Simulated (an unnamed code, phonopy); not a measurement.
# Calculated records

```json
{"subject": "CaS (Oldhamite, Fm-3m): thermal expansion from first principles", "lattice_ang": [[0.0, 2.8936, 2.8936], [2.8936, 0.0, 2.8936], [2.8936, 2.8936, 0.0]], "atoms": [["Ca", 0.0, 0.0, 0.0], ["S", 0.5, 0.5, 0.5]], "method": "DFT RPBE, scalar-relativistic, plane waves, PAW", "program": "unnamed code and phonopy 4.10.0", "settings_of_one_run": "cutoff 487.2 eV, 8×8×8 k-mesh, fixed occupations, highest temperature 800 K, 4×4×4 q-mesh", "cost": "5 runs, 8.6 min in all on 4 threads of Arm Neoverse V2, shared host (the runs of this entry)", "notes": "The database entry behind the starting cell differs from later determinations by our own check (0.1 to 0.3 % short, probably kX units). The program’s warnings: thermal expansion settings.", "results": {"settings_of_these_figures": "RPBE, 487.2 eV, k 8×8×8, q 4×4×4", "volume_expansion_coefficient_at_298_k": "53.42 1e-6/K", "c_p_at_298_k": "23.97 J/mol-atom/K", "entropy_at_298_k": "30.65 J/mol-atom/K", "isothermal_bulk_modulus_at_298_k": "47.42 GPa", "grueneisen_parameter_at_298_k": "1.609", "volume_at_298_k": "24.65 Å³/atom", "principal_linear_expansion_coefficients_at_298_k": "17.81, 17.81, 17.81 1e-6/K"}}
```

[Logs are printed without paths, hosts, clocks, repeated set-up lines and the standing remarks that a program may print on its own settings, such as how far it seeks lower states.]

[Hosts, paths, dates, database ids (printed as entryN), source tags and the programs' standing remarks are cut or masked in the printed files.]

[A step with changed settings may run another functional than the one named; its input shows which.]
